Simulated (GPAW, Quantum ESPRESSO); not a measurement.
# Ni3Sn (Fm-3m): the Ni K absorption edge, part 4 of 4

Do two independent programs agree on the Ni K edge of Ni3Sn (Fm-3m)? The same cell and functional are run with XSpectra and with GPAW.

Quantum ESPRESSO 7.5 and GPAW 26.7.0; core-hole supercells, plane-wave PAW LDA.

So far. Step 9 (Ground state of the crystal (GPAW)): The mesh shows no gap, so the system is treated as a metal and the core electron is put at the Fermi level (neutral cell). Step 10 (Spectrum without a core hole, Ni atom 2 (GPAW)): Main maxima below 30 eV (height): 1.2 eV (0.42), 5.6 eV (0.98), 8.5 eV (1.24), 12.5 eV (1.45), 15.5 eV (1.84) and 23.5 eV (0.98). 

### Step 12. Spectrum with XCH, Ni atom 2 (GPAW)

Level of this step: X-ray absorption from dipole matrix elements to empty bands, plane-wave PAW LDA (GPAW).

The holes are 6.0 Å apart. The excited electron is kept in the cell, where it fills the lowest empty states and screens the hole. After the field has converged, empty bands are computed with the density fixed and the dipole matrix elements are summed.

File xas.py:

```python
import numpy as np
from ase import Atoms
from ase.parallel import parprint, paropen
from gpaw import GPAW, PW, FermiDirac, Mixer, MixerDif, setup_paths
from gpaw.test import gen
setup_paths.insert(0, '.')
gen('Ni', name='fch1s', xcname='LDA', corehole=(1, 0, 1), write_xml=True)
from gpaw.mpi import world
world.barrier()

atoms = Atoms('Sn4Ni12',
    cell=[[0, -5.98, 0],
     [-5.98, 0, 0],
     [0, 0, -5.98]],
    scaled_positions=[[0, 0, 0],
     [0.5, 0, 0.5],
     [0, 0.5, 0.5],
     [0.5, 0.5, 0],
     [0.25, 0.25, 0.25],
     [0.75, 0.25, 0.75],
     [0.25, 0.75, 0.75],
     [0.75, 0.75, 0.25],
     [0.75, 0.75, 0.75],
     [0.25, 0.75, 0.25],
     [0.75, 0.25, 0.25],
     [0.25, 0.25, 0.75],
     [0.5, 0.5, 0.5],
     [0, 0.5, 0],
     [0.5, 0, 0],
     [0, 0, 0.5]],
    magmoms=[0.0, 0.0, 0.0, 0.0, 2.0, 2.0, 2.0, 2.0, 2.0, 2.0, 2.0, 2.0, 2.0, 2.0, 2.0, 2.0],
    pbc=True)
atoms.calc = calc = GPAW(legacy_gpaw=True, mode=PW(500), xc='LDA', setups={4: 'fch1s'},
    kpts={'size': (3, 3, 3), 'gamma': True}, occupations=FermiDirac(0.1),
    charge=-1, mixer=MixerDif(0.05, 8, 50), maxiter=150,
    convergence={'density': 0.0001}, txt='scf.txt')
energy = atoms.get_potential_energy() + calc.get_reference_energy()
ef = calc.get_fermi_level()
out = dict(energy=energy, fermi=ef, forces=atoms.get_forces().tolist(), magmoms=atoms.get_magnetic_moments().tolist())
parprint(f'all-electron energy {energy:.4f} eV, Fermi level {ef:.4f} eV')
ev = np.array([[calc.get_eigenvalues(k, s) for k in range(len(calc.get_ibz_k_points()))] for s in range(calc.get_number_of_spins())])
out['homo'], out['lumo'], out['counts'] = ev[ev < ef].max(), ev[ev > ef].min(), sorted(set((ev < ef).sum((0, 2)).tolist()))
out['filled'] = (ev[:, 0] < ef).sum(1).tolist()

from ase.units import Ha
from gpaw.xas import dipole_matrix_elements
nb = int(calc.get_number_of_electrons() / 2) + 190
top, nb = nb, nb + 8 + nb // 12
nscf = calc.fixed_density(kpts={'size': (4, 4, 4), 'gamma': True}, nbands=nb,
    convergence={'bands': top, 'eigenstates': 1e-5}, maxiter=60, txt='nscf.txt')
cell = atoms.cell.array
ops = [cell.T @ U.T @ np.linalg.inv(cell.T) for U in nscf.wfs.kd.symmetry.op_scc]
E = np.arange(-6, 34, 0.1)
fwhm = np.interp(E, [4, 25], [1.44, 3.5])
Y, X, zero, highest = 0, 0, 1e9, 1e9
for spin in range(nscf.get_number_of_spins()):
    wfs = nscf.wfs
    A = dipole_matrix_elements(wfs.setups[4])
    eps = np.zeros((wfs.kd.nibzkpts, nb))
    d = np.zeros((3, A.shape[1], wfs.kd.nibzkpts, nb), complex)
    for kpt in wfs.kpt_u:
        if kpt.s == spin and 4 in kpt.P_ani:
            eps[kpt.k] = kpt.eps_n * Ha
            d[:, :, kpt.k] = (kpt.weight * wfs.nspins / 2) ** 0.5 * np.inner(A, kpt.P_ani[4])
    world.sum(eps)
    world.sum(d)
    T = np.einsum('amkn,bmkn->abkn', d, d.conj()).real
    T = sum(np.einsum('ai,ijkn,bj->abkn', R, T, R) for R in ops) / len(ops)
    empty = eps > ef
    zero, highest = min(zero, eps[empty].min()), min(highest, eps[:, top - 1].min())
    lines = [(eps, T, empty)] if spin == 0 else lines + [(eps, T, empty)]
for eps, T, empty in lines:
    f = np.einsum('aakn->akn', T).reshape(3, -1)
    x = eps.ravel() - zero
    w = np.interp(x, E, fwhm) / 2.35482
    g = np.exp(-0.5 * ((E[:, None] - x) / w) ** 2) / (w * (2 * np.pi) ** 0.5)
    Y = Y + (f * empty.ravel()) @ g.T
    X = X + (f * ~empty.ravel()) @ g.T
out.update(E=E.round(2).tolist(), xas=Y.tolist(), xes=X.tolist(), zero=zero, valid=highest - zero, nk=len(eps), nb=nb)
for i in range(0, len(E), 10):
    parprint(f'{E[i]:7.2f}', *(f'{v:10.3e}' for v in Y[:, i]))
import json
with paropen('out.json', 'w') as f:
    json.dump(out, f)
```

Launch:

```console
OMP_NUM_THREADS=1 mpirun -n 4 gpaw python xas.py
```

Numbers of over 12 decimals in the logs are rounded to 6 here.

What it wrote:

```text
Input parameters:
  charge: -1
  convergence: {density: 0.0001}
  kpts: {gamma: True,
         size: (3, 3, 3)}
  maxiter: 150
  mixer: {backend: pulay,
          beta: 0.05,
          method: difference,
          nmaxold: 8,
          weight: 50}
  mode: {ecut: 500.0,
         name: pw}
  occupations: {fixmagmom: False,
                name: fermi-dirac,
                width: 0.1}
  setups: {4: fch1s}

Initialize ...

[... PAW data sets ...]

Reference energy: -1158713.110035  # eV

Spin-polarized calculation.
Initial magnetic moment: 24.000000

[... convergence settings ...]
Symmetries present (total): 6
  [... symmetry matrices ...]

27 k-points: 3 x 3 x 3 Monkhorst-Pack grid
6 k-points in the irreducible part of the Brillouin zone
       k-points in crystal coordinates                weights
   0:     0.00000000    0.00000000    0.00000000          1/27
   1:     0.33333333    0.00000000   -0.33333333          6/27
   2:     0.33333333    0.00000000    0.00000000          6/27
   3:     0.33333333    0.33333333   -0.33333333          6/27
   4:     0.33333333    0.33333333    0.00000000          6/27
   5:     0.33333333    0.33333333    0.33333333          2/27

Wave functions: Plane wave expansion
  Cutoff energy: 500.000 eV
  Number of coefficients (min, max): 5410, 5454
  Pulay-stress correction: 0.000000 eV/Ang^3 (de/decut=0.000000)
  Using FFTW library
  Wavefunction extrapolation:
    Improved wavefunction reuse through dual PAW basis

Occupation numbers: Fermi-Dirac:
  width: 0.1000  # eV

Eigensolver
   Davidson(niter=2)

Densities:
  Coarse grid: 32*32*32 grid
  Fine grid: 64*64*64 grid
  Total Charge: 0.000000

Density mixing:
  Method: difference
  Backend: pulay
  Linear mixing parameter: 0.05
  old densities: 8
  Width of damping distribution: 1.1
  Damping of long wavelength oscillations: 50

[... Hamiltonian set-up ...]
Number of atoms: 16
Number of atomic orbitals: 180
Number of bands in calculation: 168
Number of valence electrons: 249
Bands to converge: occupied

... initialized

Initializing position-dependent things.

Density initialized from atomic densities
Creating initial wave functions:
  168 bands from LCAO basis set

             Ni      Sn
            Sn     Ni
         Ni     Ni
             Sn      Ni
       Ni      Ni
            Ni     Sn
         Ni     Ni
       Ni      Ni

Atomic positions and initial magnetic moments

Positions:
   0 Sn     0.000000    0.000000    0.000000    ( 0.0000,  0.0000,  0.0000)
   1 Sn     0.000000   -2.990000   -2.990000    ( 0.0000,  0.0000,  0.0000)
   2 Sn    -2.990000    0.000000   -2.990000    ( 0.0000,  0.0000,  0.0000)
   3 Sn    -2.990000   -2.990000    0.000000    ( 0.0000,  0.0000,  0.0000)
   4 Ni    -1.495000   -1.495000   -1.495000    ( 0.0000,  0.0000,  2.0000)
   5 Ni    -1.495000   -4.485000   -4.485000    ( 0.0000,  0.0000,  2.0000)
   6 Ni    -4.485000   -1.495000   -4.485000    ( 0.0000,  0.0000,  2.0000)
[...]
13 Ni    -2.990000    0.000000    0.000000    ( 0.0000,  0.0000,  2.0000)
  14 Ni     0.000000   -2.990000    0.000000    ( 0.0000,  0.0000,  2.0000)
  15 Ni     0.000000    0.000000   -2.990000    ( 0.0000,  0.0000,  2.0000)

Unit cell:
           periodic     x           y           z      points  spacing
  1. axis:    yes    0.000000   -5.980000    0.000000    32     0.1869
  2. axis:    yes   -5.980000    0.000000    0.000000    32     0.1869
  3. axis:    yes    0.000000    0.000000   -5.980000    32     0.1869

  Lengths:   5.980000   5.980000   5.980000
  Angles:   90.000000  90.000000  90.000000

Effective grid spacing dv^(1/3) = 0.1869

iter:   1  -174.890203                   +24.0900
iter:   2  -173.617140   -0.47  -1.48    +12.4397
iter:   3  -166.783606   -0.90  -1.55    +2.2443
iter:   4  -166.767077   -1.70  -1.86    +2.5559
iter:   5  -166.321924   -2.63  -1.87    +1.7404
[...]
Dipole moment: (0.096772, 0.096772, 0.096772) |e|*Ang

Total magnetic moment: (0.000000, 0.000000, -0.008693)
Local magnetic moments:
   0 Sn ( 0.000000,  0.000000,  0.000114)
   1 Sn ( 0.000000,  0.000000,  0.000114)
   2 Sn ( 0.000000,  0.000000,  0.000114)
   3 Sn ( 0.000000,  0.000000,  0.000114)
   4 Ni ( 0.000000,  0.000000, -0.008635)
   5 Ni ( 0.000000,  0.000000, -0.000378)
   6 Ni ( 0.000000,  0.000000, -0.000378)
   7 Ni ( 0.000000,  0.000000, -0.000378)
   8 Ni ( 0.000000,  0.000000,  0.000013)
   9 Ni ( 0.000000,  0.000000, -0.000159)
  10 Ni ( 0.000000,  0.000000, -0.000159)
  11 Ni ( 0.000000,  0.000000, -0.000159)
  12 Ni ( 0.000000,  0.000000,  0.000979)
  13 Ni ( 0.000000,  0.000000,  0.000979)
  14 Ni ( 0.000000,  0.000000,  0.000979)
  15 Ni ( 0.000000,  0.000000,  0.000979)

Energy contributions relative to reference atoms: (reference = -1158713.110035)

Kinetic:       +126.702320
Potential:      -93.175488
External:        +0.000000
XC:            -200.219225
Entropy (-ST):   -0.400578
Local:           +0.362624
SIC:             +0.000000
--------------------------
Free energy:   -166.730348
Extrapolated:  -166.530059

Spin contamination: 12.887848 electrons
Showing only first 2 kpts
                      Up                     Down
 Kpt  Band  Eigenvalues  Occupancy  Eigenvalues  Occupancy
  0   122      8.22686    0.99664      8.22675    0.99664
  0   123      8.28745    0.99385      8.28719    0.99387
  0   124      8.28745    0.99385      8.28719    0.99387
  0   125      8.30762    0.99249      8.30392    0.99276

  1   122      8.72699    0.66600      8.72652    0.66705
  1   123      8.77920    0.54191      8.77736    0.54649
  1   124      8.80439    0.47905      8.80277    0.48309
  1   125      8.93124    0.20548      8.92995    0.20759

Fermi level: 8.79601

No gap
No difference between direct/indirect transitions

Forces in eV/Ang:
  0 Sn    0.23831    0.23831    0.23831
  1 Sn    0.23831   -0.23831   -0.23831
  2 Sn   -0.23831    0.23831   -0.23831
  3 Sn   -0.23831   -0.23831    0.23831
  4 Ni    0.00000    0.00000    0.00000
  5 Ni    0.00000   -0.00001   -0.00001
  6 Ni   -0.00001    0.00000   -0.00001
[...]
13 Ni    0.00109   -0.00109   -0.00109
 14 Ni   -0.00109    0.00109   -0.00109
 15 Ni   -0.00109   -0.00109    0.00109
Scalar-relativistic atomic LDA calculation for Ni (Nickel, Z=28)
Core hole in 1s state (1s occupation: 1.0)
600 radial gridpoints.
|------------------------------------------------|
|------------------------------------------------|
[... the atom generator's iteration count ...]

Energy contributions:
-------------------------
Kinetic:    +1223.879998
XC:           -53.069850
Potential:  -2381.487479
-------------------------
Total:      -1210.677332

state      eigenvalue         ekin         rmax
-----------------------------------------------
1s^1.0 :  -313.251645   396.006150        0.035
2s^2.0 :   -38.906168    76.597504        0.200
2p^6.0 :   -34.441347    76.049442        0.159
3s^2.0 :    -4.869961    17.150216        0.620
3p^6.0 :    -3.433483    15.489639        0.618
3d^8.0 :    -0.952222    10.900287        0.583
4s^2.0 :    -0.570148     1.970813        1.987
4p^0.0 :    -0.336120     1.272665        2.418
-----------------------------------------------
(units: Bohr and Hartree)

Generating PAW setup
Kinetic energy of the core from tauc = 1048.795935
Cutoffs:
rc(s)=2.200
rc(p)=2.280
rc(d)=2.150
rc(vbar)=2.220
rc(comp)=2.180
rc(nct)=2.280

Kinetic energy of the core states: 1039.798244
Charge: 1.0
Core electrons: 11.0
Valence electrons: 16.0
Pseudo-core charge: 0.029719
Shape function alpha=2.104
Pseudo-electron charge 3.652668
state    eigenvalue         norm
--------------------------------
4s(2) :    -0.570148     1.118509
*s    :     0.429852
3p(6) :    -3.433483     0.035119
4p(0) :    -0.336120     1.018635
3d(8) :    -0.952222     0.146902
*d    :     0.047778
--------------------------------

Diagonalizing with gridspacing h=0.050

state   all-electron     PAW
-------------------------------
4s:      -0.570148    -0.570533
3p:      -3.433483    -3.434132
3d:      -0.952222    -0.952912
*f:                   -0.019534
-------------------------------
all-electron energy -1158879.6401 eV, Fermi level 8.7960 eV
  -6.00  1.363e-29  1.363e-29  1.363e-29
  -5.00  3.825e-23  3.825e-23  3.825e-23
  -4.00  7.514e-18  7.514e-18  7.514e-18
  -3.00  1.050e-13  1.050e-13  1.050e-13
  -2.00  1.090e-10  1.090e-10  1.090e-10
  -1.00  9.331e-09  9.331e-09  9.331e-09
  -0.00  8.240e-08  8.240e-08  8.240e-08
[...]
31.00  4.178e-07  4.178e-07  4.178e-07
  32.00  4.112e-07  4.112e-07  4.112e-07
  33.00  3.898e-07  3.898e-07  3.898e-07
[key lines of the parts left out:]
Converged after 16 iterations.
```

The Ni K spectrum, Ni atom 2, excited-electron core hole (neutral cell) (energy from the lowest empty level; intensity scaled to a mean of 1 over the first 20 eV):

```csv
E (eV),intensity
-2.0,0.00
-1.5,0.00
-1.0,0.03
-0.5,0.10
0.0,0.23
0.5,0.35
1.0,0.40
1.5,0.41
2.0,0.37
2.5,0.37
3.0,0.46
3.5,0.60
4.0,0.73
4.5,0.83
5.0,0.92
5.5,0.95
6.0,0.96
6.5,1.02
7.0,1.07
7.5,1.05
8.0,1.03
8.5,1.10
9.0,1.17
9.5,1.15
10.0,1.06
10.5,1.04
11.0,1.12
11.5,1.25
12.0,1.34
12.5,1.39
13.0,1.45
13.5,1.55
14.0,1.68
14.5,1.77
15.0,1.73
15.5,1.58
16.0,1.37
16.5,1.16
17.0,1.01
17.5,0.90
18.0,0.82
18.5,0.77
19.0,0.75
19.5,0.74
20.0,0.75
20.5,0.77
21.0,0.80
21.5,0.83
22.0,0.87
22.5,0.92
23.0,0.95
23.5,0.97
24.0,0.95
24.5,0.91
25.0,0.85
25.5,0.80
26.0,0.76
26.5,0.74
27.0,0.76
27.5,0.80
28.0,0.86
28.5,0.93
29.0,1.01
29.5,1.07
30.0,1.13
30.5,1.17
31.0,1.18
31.5,1.18
32.0,1.16
```

Main maxima below 30 eV (height): 1.3 eV (0.41), 7.1 eV (1.07), 9.1 eV (1.18), 14.6 eV (1.77) and 23.5 eV (0.97). 

The total-energy difference is 8311.66 eV.

### Step 13. The two programs side by side

The line shapes differ (Lorentzian half width 0.72 eV up to 4 eV, rising linearly to 1.75 eV at 25 eV (not a setting of the program: the run's 0.72 eV curve was folded afterwards with a further Lorentzian above 4 eV), against Gaussian full width 1.44 eV up to 4 eV, rising linearly to 3.5 eV at 25 eV), so both get a further Gaussian of 1.5 eV full width before they are compared; the Lorentzian tails remain.

```csv
E (eV),XSpectra,GPAW
-2.00,0.09,0.01
-1.25,0.12,0.04
-0.50,0.18,0.13
0.25,0.27,0.27
1.00,0.34,0.37
1.75,0.38,0.39
2.50,0.44,0.42
3.25,0.53,0.55
4.00,0.65,0.71
4.75,0.76,0.85
5.50,0.84,0.94
6.25,0.90,0.99
7.00,0.95,1.03
7.75,0.98,1.06
8.50,1.03,1.10
9.25,1.08,1.12
10.00,1.09,1.10
10.75,1.13,1.12
11.50,1.22,1.24
12.25,1.31,1.36
13.00,1.39,1.47
13.75,1.48,1.61
14.50,1.56,1.69
15.25,1.55,1.60
16.00,1.43,1.37
16.75,1.28,1.11
17.50,1.16,0.92
18.25,1.08,0.81
19.00,1.02,0.76
19.75,1.01,0.75
20.50,1.01,0.78
21.25,1.03,0.82
22.00,1.05,0.87
22.75,1.10,0.92
23.50,1.14,0.95
24.25,1.15,0.92
25.00,1.13,0.85
25.75,1.10,0.79
26.50,1.09,0.76
27.25,1.11,0.79
28.00,1.17,0.87
28.75,1.25,0.97
29.50,1.34,1.06
30.25,1.41,1.13
31.00,1.46,1.17
31.75,1.48,1.16
```

```csv
,XSpectra,GPAW
k mesh of the spectrum,4×4×4,4×4×4
cutoff (eV),639,500
"highest intensity below 24 eV after the common broadening, eV (height)",14.7 (1.57),14.5 (1.69)
"zero, corrected photon energy (eV)",8315.0,8311.7
"core time, hole field and spectrum",20 min,-
```

### Step 14. What the core hole does

XSpectra's curves. Both curves are counted from their own zero, so only the shift of weight within the empty states shows.

```csv
E (eV),no hole,XCH
-2.0,0.06,0.07
-1.0,0.10,0.10
0.0,0.21,0.22
1.0,0.32,0.32
2.0,0.35,0.36
3.0,0.41,0.44
4.0,0.54,0.60
5.0,0.70,0.76
6.0,0.76,0.82
7.0,0.86,0.97
8.0,1.03,0.91
9.0,0.86,1.12
10.0,1.10,1.05
11.0,1.19,1.09
12.0,1.05,1.34
13.0,1.35,1.36
14.0,1.78,1.59
15.0,1.72,1.94
16.0,1.62,1.50
17.0,1.68,1.24
18.0,1.20,1.08
19.0,0.91,0.95
20.0,0.97,0.98
21.0,1.13,1.01
22.0,1.08,1.01
23.0,1.31,1.18
24.0,1.28,1.44
25.0,1.28,1.20
26.0,1.17,1.07
27.0,1.15,1.03
28.0,1.12,1.08
29.0,1.30,1.43
30.0,1.47,1.52
31.0,1.70,1.70
32.0,1.75,1.69
```

With each curve scaled to its own mean, the area from −2 to 6 eV with the hole is 3.2 against 3.0, and the centre of weight from −1 to 20 eV moves by -0.3 eV (first and strongest maxima below 20 eV: 8.0 eV (1.03), 10.9 eV (1.20), 14.5 eV (1.83) and 16.7 eV (1.73) without the hole, 7.3 eV (0.99), 9.2 eV (1.15) and 15.0 eV (1.95) with it), a small effect on these measures.

### Step 15. Runs not followed above

These runs aren't followed: redraws of a spectrum that repeat one shown, runs with a planted fault or a state judged unsound, or a program's part that gave no sound spectrum.

| program | step | status | elapsed |
| --- | --- | --- | --- |
| Quantum ESPRESSO | no core hole, redrawn | converged | 4.4 s |
| Quantum ESPRESSO | spectrum with XCH, redrawn | converged | 1.3 s |

### Step 16. Results

```json
{"absorber and edge": "Ni K, atom 2 of the ground-state input (counted from 1)", "surroundings": "3 Sn at 2.59 Å, 3 Ni at 2.59 Å, 1 Sn at 2.59 Å, 1 Ni at 2.59 Å and 6 Ni at 2.99 Å (cube and octahedron, as in bcc, site symmetry -43m)", "highest intensity below 24 eV (XSpectra, narrow line)": "15.0 eV above the zero, height 1.95", "photon energy of the zero, with the added terms": "8315.0 eV (raw 8343.8 eV; LDA puts this hole about 18 eV below PBE, itself good to a few eV)"}
```

What this shows: The two programs agree closely: 6 % r.m.s. remains over the first 14 eV after a relative shift of 0.4 eV, and their photon-energy zeros differ by 3.4 eV. An offset of the zeros of this size is more than meshes or line shapes can give; the atomic core treatment of the two data sets is the likely place. In XSpectra the Ni K edge of atom 2, with 3 Sn at 2.59 Å, 3 Ni at 2.59 Å, 1 Sn at 2.59 Å, 1 Ni at 2.59 Å and 6 Ni at 2.99 Å (cube and octahedron, as in bcc, site symmetry -43m), has its highest intensity of the first 24 eV at 15.0 eV above the zero, near 8330 eV in photon energy (LDA puts this hole about 18 eV below PBE, itself good to a few eV), 1.9 times the mean level of the first 20 eV (Lorentzian half width 0.72 eV). In XSpectra: With each curve scaled to its own mean, the area from −2 to 6 eV with the hole is 3.2 against 3.0, and the centre of weight from −1 to 20 eV moves by -0.3 eV (first and strongest maxima below 20 eV: 8.0 eV (1.03), 10.9 eV (1.20), 14.5 eV (1.83) and 16.7 eV (1.73) without the hole, 7.3 eV (0.99), 9.2 eV (1.15) and 15.0 eV (1.95) with it), a small effect on these measures. In GPAW: With each curve scaled to its own mean, the area from −2 to 6 eV with the hole is 3.6 against 3.5, and the centre of weight from −1 to 20 eV moves by -0.3 eV (first and strongest maxima below 20 eV: 1.2 eV (0.42), 8.5 eV (1.24), 12.5 eV (1.45) and 15.5 eV (1.84) without the hole, 1.3 eV (0.41), 7.1 eV (1.07), 9.1 eV (1.18) and 14.6 eV (1.77) with it), a small effect on these measures. The quadrupole part peaks at 3.0 eV with 0.4 % of the dipole spectrum's mean level. 3 further runs of this session are left out of this account as redundant. XSpectra leaves a spike where filled states are cut (about half a line width round xe0); it is interpolated away in tables and plots. Quadrupole 1s→3d transitions, which feed the pre-edge, are not in the dipole spectrum. The crystal has 2 inequivalent Ni sites and not all are shown here, while a measurement adds them all. The starting moments shrank to 0.00 μB or less, so this is hardly a magnetic state. The holes are only 6.0 Å apart, so the shape is probably not converged with cell size; no larger cell was run here. Lifetime broadening is put in by hand, and intensities beyond about 20 eV depend on it and on the partial waves. The structure is a published determination, not relaxed.

[Banner, clock and machine lines of the logs are left out without a mark of their own.]

[Logs are printed without paths, hosts, clocks, repeated set-up lines and the standing remarks that a program may print on its own settings, such as how far it seeks lower states.]

[Hosts, paths, dates, database ids (printed as entryN), source tags and the programs' standing remarks are cut or masked in the printed files.]

[Lists of maxima count a maximum above −3 eV only where it reaches 4 % of the highest in the window and stands out from its surroundings by 2 % of it (1.5 % where it reaches 55 %); shoulders and weaker maxima are passed over, and of the rest the first, up to two pre-edge ones and the few strongest are named.]
